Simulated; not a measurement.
# LiPS3 (C2/m): G0W0 against the exchange fraction of its start

Aim: G0W0 for LiPS3 (C2/m) as the exact-exchange fraction of the start is raised.

Main program and level: unnamed code; G0W0 on a series of starts, plane waves, PAW.

### Step 1. Starting point

It takes space group C2/m (No. 12, monoclinic). The conventional cell has a = 11.116 Å, b = 7.007 Å, c = 6.525 Å, α = 90.00°, β = 125.57°, γ = 90.00°. Nearest to Li lie 4 S at 2.54 to 2.58 Å. P has 4 S at 1.99 to 2.15 Å nearest. Nearest to S lie 2 P at 2.15 Å. Nearest to S lie 1 P at 2.01 Å and 2 Li at 2.58 Å. S has 1 P at 1.99 Å and 2 Li at 2.54 Å nearest. Farther neighbours and most contacts between anions are not listed.

Geometry: measured cell, ions relaxed with PBE. The runs that relaxed it are not among those shown.

### Step 2. Start PBE

G0W0 replaces the xc potential by the self-energy, built once from these orbitals. Only a window of levels is corrected, while the sums run over the empty bands that the input names. This step takes PAW set soft_1 files.

This step: G0W0 on PBE, plane waves, PAW; PAW set soft_1.

File input.yaml:

```yaml
crystal:
  lattice:
    - [5.5578, -3.5035, 0.0]
    - [5.5578, 3.5035, 0.0]
    - [-3.7957895619, 0.0, 5.3074392707]
  atoms:
    - { symbol: Li, position: [0.7591184309, 0.2408815691, 0.0] }
    - { symbol: Li, position: [0.2408815691, 0.7591184309, 0.0] }
    - { symbol: P, position: [0.1535229576, 0.1535229576, 0.5780140654] }
    - { symbol: P, position: [0.8464770424, 0.8464770424, 0.4219859346] }
    - { symbol: S, position: [0.2240344925, 0.7759655075, 0.5] }
    - { symbol: S, position: [0.7759655075, 0.2240344925, 0.5] }
    - { symbol: S, position: [0.197106774, 0.197106774, 0.3187113102] }
    - { symbol: S, position: [0.802893226, 0.802893226, 0.6812886898] }
    - { symbol: S, position: [0.3227742362, 0.3227742362, 0.940813349] }
    - { symbol: S, position: [0.6772257638, 0.6772257638, 0.059186651] }
kpoints:
  mp_grid: { grid: [2, 2, 2] }
hamiltonian:
  xc: pbe
  pseudopotentials: { kind: paw, paw: { folder: soft_1 } }
scf:
  occupations: { method: fixed }
gw:
  n_empty_bands: 862
  ecut_chi: 150.0
  qp_bands: [v3, c3]
  qp_kpoints: band_edges
  screening: { model: contour_deformation }
```

On the command line:

```sh
> dft run input.yaml --threads 2 --pin off --max-ram 92160MiB --backend cuda --events-out ev --progress --plain --runs-dir out --devices 1 --max-vram 13GiB
```

Numbers of over 12 decimals in the logs are rounded to 6 here.

Log:

```text
GPUs: using 1 of 1 available (devices: 1).
Engine: dft, x86_64-unknown-linux-gnu
Pseudopotentials: kind: paw
Pseudopotential: Li, paw, valence charge 3, recommended cutoff 420 eV (normal), soft_1/Li.paw
Pseudopotential: P, paw, valence charge 5, recommended cutoff 420 eV (normal), soft_1/P.paw
Pseudopotential: S, paw, valence charge 6, recommended cutoff 420 eV (normal), soft_1/S.paw
Functional definition: PBE
  parameter kappa = 0.804
  parameter beta = 0.066725
  exchange = pbe_x(kappa = kappa, mu = beta*pi^2/3)
  correlation = pbe_c(beta = beta)
device memory: the entry about to start is reckoned to put 1.9 GiB on a device that reports 56.4 GiB free (of which the cap on the GPU budget leaves the run 13.0 GiB)
GPU FFT provider: cuFFT
GPU libraries: cuBLAS 13.8.2, cuFFT 12.4.0, cuSOLVER 12.3.4
Crystal: 10 atoms, lattice volume = 206.690 Å³
Basis set: ecut = 420 eV, 3981 PW (Γ)
Bands: 36, of which v1, the nominal top of the filled ones, is band 26 counted from 1 (25 counted from 0)
Symmetry: 4 space group operations
Space group: C2/m (ITA 12), of the structure as read, at distance tolerance 5.9e-5 Å
k-points: 6 of 8
Non-local potential: Li, projectors of the file, l = 0: 3, l = 1: 2, l = 2: 1
Non-local potential: P, projectors of the file, l = 0: 2, l = 1: 2, l = 2: 1
Non-local potential: S, projectors of the file, l = 0: 2, l = 1: 2, l = 2: 1
PAW form: soft (Blöchl's): semilocal exchange-correlation on the pseudo side does not see the compensation charge
PAW one-centre angular grid: Li, 110 points (default); XC on 96 Gauss nodes
PAW one-centre angular grid: P, 110 points (default); XC on 64 Gauss nodes
PAW one-centre angular grid: S, 110 points (default); XC on 64 Gauss nodes
Initial density: superposition of atomic densities (chi_scale 0.1, normalization cell, long waves kept (reshape's long-wave potential 0.03 eV rms))
Initial wavefunctions: pseudopotential atomic-orbital guess
GPU buffer pool allocated for 91125 grid points (all kernels)
GPU transforms: local potential and band sums: pruned to the plane-wave sphere, on 45×45×45
Functional: x = pbe(κ = 0.804, μ = 0.219515), c = pbe(β = 0.066725)
SCF iter   1: F=—  HF=-7340.619630 eV  |F-HF|=—  |Δ(HF+E_count)|=         —  Δρ=4.46e-2  dr2=6.24e0  ethr=3.10e-3  ⟨swp⟩=5.2  Hψ=1047  notcnv=0  defer=42
preconditioner: auto → Resta (q_TF=auto, 2.168 Å⁻¹)  ε∞=4.0  [insulator: Δε(μ)=2.622 eV  Ē_g=10.392 eV  n_scr=34 (ndim 8)  ℏωp=17.9 eV  f_vac=0.000  ε∞_Penn≈4.0]
SCF iter   2: F=—  HF=-7339.077976 eV  |F-HF|=—  |Δ(HF+E_count)|=    1.54e0  Δρ=2.23e-2  dr2=1.25e0  ethr=3.10e-3  ⟨swp⟩=3.0  Hψ=417  notcnv=0  defer=38
SCF iter   3: F=—  HF=-7338.759098 eV  |F-HF|=—  |Δ(HF+E_count)|=   3.19e-1  Δρ=5.22e-3  dr2=8.02e-2  ethr=2.40e-3  ⟨swp⟩=3.7  Hψ=351  notcnv=0  defer=46
SCF iter   4: F=—  HF=-7338.753451 eV  |F-HF|=—  |Δ(HF+E_count)|=   5.65e-3  Δρ=1.34e-3  dr2=6.33e-3  ethr=1.54e-4  ⟨swp⟩=3.0  Hψ=384  notcnv=0  defer=43
SCF iter   5: F=—  HF=-7338.756365 eV  |F-HF|=—  |Δ(HF+E_count)|=   2.91e-3  Δρ=4.50e-4  dr2=4.17e-4  ethr=1.22e-5  ⟨swp⟩=2.7  Hψ=365  notcnv=0  defer=48
SCF iter   6: F=—  HF=-7338.756894 eV  |F-HF|=—  |Δ(HF+E_count)|=   5.30e-4  Δρ=1.20e-4  dr2=4.47e-5  ethr=8.02e-7  ⟨swp⟩=2.0  Hψ=352  notcnv=0  defer=48
SCF iter   7: F=—  HF=-7338.756910 eV  |F-HF|=—  |Δ(HF+E_count)|=   1.55e-5  Δρ=3.20e-5  dr2=2.78e-6  ethr=8.59e-8  ⟨swp⟩=2.0  Hψ=329  notcnv=0  defer=41
SCF iter   8: F=—  HF=-7338.756914 eV  |F-HF|=—  |Δ(HF+E_count)|=   4.31e-6  Δρ=8.04e-6  dr2=2.23e-7  ethr=5.35e-9  ⟨swp⟩=2.0  Hψ=336  notcnv=0  defer=41
SCF iter   9: F=-7338.756914 eV  HF=-7338.756914 eV  |F-HF|=7.02e-9  |Δ(HF+E_count)|=   1.82e-7  Δρ=1.93e-6  dr2=1.12e-8  ethr=1.92e-10  ⟨swp⟩=16.7  Hψ=1257  notcnv=0
SCF 1 converged in 9 iterations: F = -7338.756914 eV  dr2 = 1.12e-8
[...]
device memory: the entry about to start is reckoned to put 2.5 GiB on a device that reports 59.2 GiB free (of which the cap on the GPU budget leaves the run 13.0 GiB)
NSCF: frozen V_eff on 6 k-points
[...]
device memory: the entry about to start is reckoned to put 5.0 GiB on a device that reports 59.3 GiB free (of which the cap on the GPU budget leaves the run 13.0 GiB)
NSCF: frozen V_eff on 6 k-points
G₀W₀ screening: q 1/6
[... further progress lines ...]
device memory: the entry about to start is reckoned to put 0.8 GiB on a device that reports 52.7 GiB free (of which the cap on the GPU budget leaves the run 13.0 GiB)
NSCF: frozen V_eff on 1 k-points
device memory: the entry about to start is reckoned to put 0.8 GiB on a device that reports 52.7 GiB free (of which the cap on the GPU budget leaves the run 13.0 GiB)
NSCF: frozen V_eff on 1 k-points
device memory: the entry about to start is reckoned to put 0.8 GiB on a device that reports 52.7 GiB free (of which the cap on the GPU budget leaves the run 13.0 GiB)
NSCF: frozen V_eff on 1 k-points
SCF converged after 9 iterations
Free energy (F): -7338.756914 eV
Harris-Foulkes:  -7338.756914 eV  (|F-HF|=7.02e-9)
Internal energy: -7338.756914 eV  (E = F + TS)
E sigma→0 (E₀):  -7338.756914 eV
Fermi energy:    3.829026 eV
--- Per-component energies (eV) ---
  E_band       = -259.818621
  E_kinetic    = 810.510146
  E_local      = -1404.466832  (includes V_loc(G=0)·N_el)
  E_nonlocal   = 230.144024
  E_hartree    = 427.492773
  E_xc         = -698.474842
  E_vxc        = -642.851954  (∫ρ·V_xc dr)
  E_paw        = -4815.158393  (= ΣΔE_a)
  E_vpaw       = -108.139070  (= ΣTr[D̂ρ^β])
  E_aug_tail   = 0.000510  (compensation charges beyond the density's cutoff)
  E_ewald      = -1888.804300
  E_smearing   = -0.000000  (= −TS)
  E_closure    = 0.000000  (closes the sum)
  Σ components = -7338.756914   (vs F -7338.756914, Δ=0.00e0)
--- Band table (eV; the first three rows and the last of 6) ---
  k-point 0: bands = [... 22 lower, 3.0333, 3.3005, 3.3950, 3.8290, 5.9411, 6.4922, 6.7897, 7.6491, ... 6 higher]
  k-point 1: bands = [... 22 lower, 3.0962, 3.1006, 3.1282, 3.1358, 5.5516, 6.4368, 6.5952, 7.7750, ... 6 higher]
  k-point 2: bands = [... 22 lower, 2.7932, 3.0971, 3.2192, 3.3284, 5.7719, 6.7121, 6.9472, 7.6095, ... 6 higher]
  k-point 5: bands = [... 22 lower, 3.0947, 3.1070, 3.1576, 3.3236, 6.2691, 6.5589, 7.3020, 7.6369, ... 6 higher]
--- G₀W₀: contour deformation, 7 samples at zero and on the imaginary axis and 1 off it, 8 q-points, 862 empty bands' worth ---
  eigenvalues of the whole cell's RPA ε∞ on this k-mesh (on a slab, of 1 + 4πα/V) = 4.5880, 4.8837, 6.3172; static W/v taken at q = 0 is 0.191463
  gw.qp_kpoints: band_edges: 6 of 6 stored k-points solved, in 1 pass; an edge of the gap read off the rows below is read off those points alone
    ik  band        ε_KS         Σx   Σc(E_QP)       V_xc       Z   E_QP_lin       E_QP  E_QP is
     0    24      3.3005   -18.1144     1.9477   -15.3003  0.7420     2.4175     2.4341  root
     0    25      3.3950   -17.7771     1.9425   -14.9670  0.7413     2.5100     2.5273  root
     0    26      3.8290   -18.4675     2.1168   -15.4405  0.7426     2.9010     2.9188  root
     0    27      5.9411   -10.1780    -4.0940   -14.7616  0.7494     6.4357     6.4307  root
     0    28      6.4922    -9.1113    -4.0374   -13.6042  0.7615     6.9514     6.9477  root
     0    29      6.7897   -10.2231    -4.4860   -15.3137  0.7583     7.4017     7.3942  root
     1    24      3.1006   -17.8708     2.3380   -14.5900  0.7337     2.1317     2.1578  root
     1    25      3.1282   -17.8922     2.0971   -14.9008  0.7390     2.2146     2.2339  root
     1    26      3.1358   -17.8866     2.2804   -14.6833  0.7364     2.1902     2.2128  root
     1    27      5.5516    -9.5100    -4.1571   -14.1845  0.7555     6.0740     6.0690  root
     1    28      6.4368    -7.8213    -4.1103   -12.3898  0.7725     6.8986     6.8950  root
     1    29      6.5952    -8.8227    -4.1159   -13.4051  0.7600     7.0657     7.0616  root
     2    24      3.0971   -17.8110     2.3233   -14.5465  0.7352     2.1311     2.1559  root
     2    25      3.2192   -17.8386     2.2128   -14.6884  0.7378     2.2590     2.2818  root
[...]
5    25      3.1576   -17.8519     2.2092   -14.7191  0.7371     2.2126     2.2340  root
     5    26      3.3236   -18.2382     2.2465   -15.0661  0.7391     2.3776     2.3980  root
     5    27      6.2691    -9.8887    -4.2617   -14.6897  0.7475     6.8151     6.8084  root
     5    28      6.5589    -8.8228    -4.1526   -13.4805  0.7666     7.0686     7.0640  root
     5    29      7.3020    -9.2298    -4.3264   -14.0684  0.7504     7.8200     7.8142  root
```

Elapsed: 25 s, on 1 × NVIDIA H100 80GB HBM3 (shared by 6 runs) with 2 threads of AMD EPYC 7R13 (Zen 3), shared host; peak memory 2.1 GiB; 41 s of CPU time.

Numbers from this step:

```yaml
bands_summed: 888
rpa_eps_infinity_on_this_mesh_eigenvalues: 4.588, 4.884, 6.317
plane_waves_in_the_screening_matrix: 873
q_points_in_the_mesh: 8
g0w0_gap_on_the_mesh: 3.150 eV
k_of_the_valence_top: 0, 0, 0
k_of_the_conduction_bottom: 0, 0, -0.5
starting_gap_on_the_mesh: 1.723 eV
z_at_the_valence_top: 0.7426
z_at_the_conduction_bottom: 0.7555
least_direct_g0w0_gap_on_the_computed_points: 3.512 eV
```

The gap on the mesh goes from 1.72 eV to 3.15 eV, a correction of +1.43 eV. Between the two edge states, bare exchange in place of the xc potential would open the gap by 7.70 eV, and correlation takes back 6.27 eV.

### Step 3. Start PBE with 5 % screened exact exchange

The share of exact exchange in the start is moved, to follow start and result together. These starts are built on PBE, whatever the semilocal base run was.

This step: G0W0 on PBE with a share 0.05 of screened exact exchange (omega 0.2078 1/A), plane waves, PAW; PAW set soft_1.

Edit input.yaml of step 2 so:

```diff
@@ -19,3 +19,6 @@
 hamiltonian:
-  xc: pbe
+  xc:
+    exchange: pbe
+    correlation: pbe
+    exx: { coeff: 0.05, omega: 0.2078 }
   pseudopotentials: { kind: paw, paw: { folder: soft_1 } }
```

Log:

```text
GPUs: using 1 of 1 available (devices: 1).
[...]
davidson cushion auto → on  (no smearing: the cushion is to keep the highest requested band from converging to the state above it; pin scf.eigensolver.cushion to override)
[...]
GPU FFT provider: cuFFT
GPU libraries: cuBLAS 13.8.2, cuFFT 12.4.0, cuSOLVER 12.3.4
Crystal: 10 atoms, lattice volume = 206.690 Å³
Basis set: ecut = 420 eV, 3981 PW (Γ)
Bands: 36, of which v1, the nominal top of the filled ones, is band 26 counted from 1 (25 counted from 0)
Symmetry: 4 space group operations
[...]
k-points: 6 of 8
[...]
GPU buffer pool allocated for 91125 grid points (all kernels)
[...]
SCF iter   1: F=—  HF=-7340.496133 eV  |F-HF|=—  |Δ(HF+E_count)|=         —  Δρ=4.45e-2  dr2=6.16e0  ethr=1.00e-1  ⟨swp⟩=5.8  Hψ=771  notcnv=0
[...]
0    24      3.1713   -18.1314     1.8973   -15.4220  0.7505     2.3465     2.3593  root
     0    25      3.2729   -17.8262     1.9078   -15.0983  0.7501     2.4394     2.4529  root
     0    26      3.6944   -18.4725     2.0617   -15.5606  0.7510     2.8306     2.8442  root
     0    27      6.0099   -10.0626    -4.0732   -14.6073  0.7585     6.4855     6.4814  root
     0    28      6.5590    -9.0384    -4.0046   -13.4758  0.7698     6.9948     6.9918  root
     0    29      6.8906   -10.1640    -4.4318   -15.1577  0.7666     7.4582     7.4526  root
     1    24      2.9576   -17.8805     2.2682   -14.7296  0.7430     2.0562     2.0749  root
     1    25      2.9934   -17.9057     2.0381   -15.0310  0.7478     2.1421     2.1569  root
[...]
5    26      3.1780   -18.2401     2.1793   -15.1990  0.7478     2.3008     2.3163  root
     5    27      6.3498    -9.8071    -4.2168   -14.5345  0.7568     6.8656     6.8604  root
     5    28      6.6433    -8.7265    -4.1028   -13.3004  0.7748     7.1180     7.1145  root
     5    29      7.3854    -9.1681    -4.2760   -13.9256  0.7599     7.8716     7.8669  root
[key lines of the parts left out:]
Free energy (F): -7339.611761 eV
Fermi energy:    3.694365 eV
```

Wall time 68 s (1 × NVIDIA H100 80GB HBM3 (shared by 6 runs) with 2 threads); peak memory 2.2 GiB; 91 s of CPU time.

Numbers from this step:

- bands summed: 888
- RPA ε∞ on this mesh (eigenvalues): 4.351, 4.665, 5.913
- plane waves in the screening matrix: 873
- q-points in the mesh: 8
- G0W0 gap on the mesh: 3.269 eV
- k of the valence top: 0, 0, 0
- k of the conduction bottom: 0, 0, -0.5
- starting gap on the mesh: 1.928 eV
- Z at the valence top: 0.7510
- Z at the conduction bottom: 0.7640
- least direct G0W0 gap on the computed points: 3.637 eV

Against the run with 2×2×2 mesh, 862 empty bands, screening to 150 eV, PAW set soft_1 files on PBE, the gap moves by +0.12 eV, while the start moved by +0.21 eV.

### Step 4. Start PBE with 15 % screened exact exchange

This step: G0W0 on PBE with a share 0.15 of screened exact exchange (omega 0.2078 1/A), plane waves, PAW; PAW set soft_1.

Edit input.yaml of step 3 so:

```diff
@@ -22,3 +22,3 @@
     correlation: pbe
-    exx: { coeff: 0.05, omega: 0.2078 }
+    exx: { coeff: 0.15, omega: 0.2078 }
   pseudopotentials: { kind: paw, paw: { folder: soft_1 } }
```

Log:

```text
GPUs: using 1 of 1 available (devices: 1).
[...]
GPU FFT provider: cuFFT
GPU libraries: cuBLAS 13.8.2, cuFFT 12.4.0, cuSOLVER 12.3.4
Crystal: 10 atoms, lattice volume = 206.690 Å³
Basis set: ecut = 420 eV, 3981 PW (Γ)
Bands: 36, of which v1, the nominal top of the filled ones, is band 26 counted from 1 (25 counted from 0)
Symmetry: 4 space group operations
[...]
k-points: 6 of 8
[...]
1    24      2.6720   -17.8056     2.1171   -14.9419  0.7604     1.9153     1.9256  root
     1    25      2.7035   -17.9631     2.1002   -15.1376  0.7620     1.9689     1.9783  root
[...]
5    26      2.8837   -18.2392     2.0531   -15.4676  0.7638     2.1567     2.1651  root
     5    27      6.5176    -9.6495    -4.1283   -14.2192  0.7734     6.9620     6.9590  root
     5    28      6.8150    -8.5364    -4.0054   -12.9379  0.7898     7.2131     7.2110  root
     5    29      7.5563    -9.0465    -4.1798   -13.6366  0.7763     7.9694     7.9666  root
[key lines of the parts left out:]
Free energy (F): -7341.365358 eV
Fermi energy:    3.419552 eV
```

The job ended after 75 s (1 × NVIDIA H100 80GB HBM3 (shared by 6 runs) with 2 threads; peak memory 2.1 GiB).

Numbers from this step:

| Quantity | Value |
| --- | --- |
| bands summed | 888 |
| RPA ε∞ on this mesh (eigenvalues) | 3.970, 4.294, 5.264 |
| plane waves in the screening matrix | 873 |
| G0W0 gap on the mesh | 3.493 eV |
| k of the valence top | 0, 0, 0 |
| k of the conduction bottom | 0, 0, -0.5 |
| starting gap on the mesh | 2.351 eV |
| least direct G0W0 gap on the computed points | 3.871 eV |

Against the run with 2×2×2 mesh, 862 empty bands, screening to 150 eV, PAW set soft_1 files on PBE with 5 % screened exact exchange, the gap moves by +0.22 eV, while the start moved by +0.42 eV.

### Step 5. Start PBE with 35 % screened exact exchange

This step: G0W0 on PBE with a share 0.35 of screened exact exchange (omega 0.2078 1/A), plane waves, PAW; PAW set soft_1.

Edit input.yaml of step 4 so:

```diff
@@ -22,3 +22,3 @@
     correlation: pbe
-    exx: { coeff: 0.15, omega: 0.2078 }
+    exx: { coeff: 0.35, omega: 0.2078 }
   pseudopotentials: { kind: paw, paw: { folder: soft_1 } }
```

Log:

```text
GPUs: using 1 of 1 available (devices: 1).
[...]
GPU FFT provider: cuFFT
GPU libraries: cuBLAS 13.8.2, cuFFT 12.4.0, cuSOLVER 12.3.4
Crystal: 10 atoms, lattice volume = 206.690 Å³
Basis set: ecut = 420 eV, 3981 PW (Γ)
Bands: 36, of which v1, the nominal top of the filled ones, is band 26 counted from 1 (25 counted from 0)
Symmetry: 4 space group operations
[...]
k-points: 6 of 8
[...]
1    24      2.0834   -17.8549     1.9041   -15.5426  0.7883     1.6733     1.6753  root
     1    25      2.1037   -18.0473     1.8948   -15.7627  0.7896     1.7121     1.7139  root
[...]
5    26      2.2859   -18.2213     1.8287   -16.0091  0.7907     1.9007     1.9023  root
     5    27      6.8736    -9.3518    -3.9563   -13.5746  0.8009     7.1408     7.1401  root
     5    28      7.1676    -8.1647    -3.8199   -12.2085  0.8149     7.3921     7.3916  root
     5    29      7.9130    -8.8103    -4.0019   -13.0478  0.8031     8.1492     8.1486  root
[key lines of the parts left out:]
Free energy (F): -7345.037471 eV
Fermi energy:    2.850155 eV
```

The job ended after 83 s (1 × NVIDIA H100 80GB HBM3 (shared by 6 runs) with 2 threads; peak memory 2.2 GiB; 1.7 min of CPU time).

This step gave:

- bands summed: 888
- RPA ε∞ on this mesh (eigenvalues): 3.437, 3.742, 4.369
- plane waves in the screening matrix: 873
- G0W0 gap on the mesh: 3.902 eV
- k of the valence top: 0, 0, 0
- k of the conduction bottom: 0, 0, -0.5
- starting gap on the mesh: 3.245 eV
- least direct G0W0 gap on the computed points: 4.286 eV

Against the run with 2×2×2 mesh, 862 empty bands, screening to 150 eV, PAW set soft_1 files on PBE with 15 % screened exact exchange, the gap moves by +0.41 eV, while the start moved by +0.89 eV.

(Continued in part 2 of 2.)

[Paths, hosts, dates, memory and timing lines, banners, echoed tables and standing remarks are left out of the program output.]

[Logs are printed without paths, hosts, clocks, repeated set-up lines and the standing remarks that a program may print on its own settings, such as how far it seeks lower states.]

[Runs of the session that timed out or met a known fault of the program may be left out.]

[Cells called generated may have been cut or substituted from an entry of the Crystallography Open Database or the Materials Project.]

[Hosts, paths, dates, database ids (printed as entryN), source tags and the programs' standing remarks are cut or masked in the printed files.]
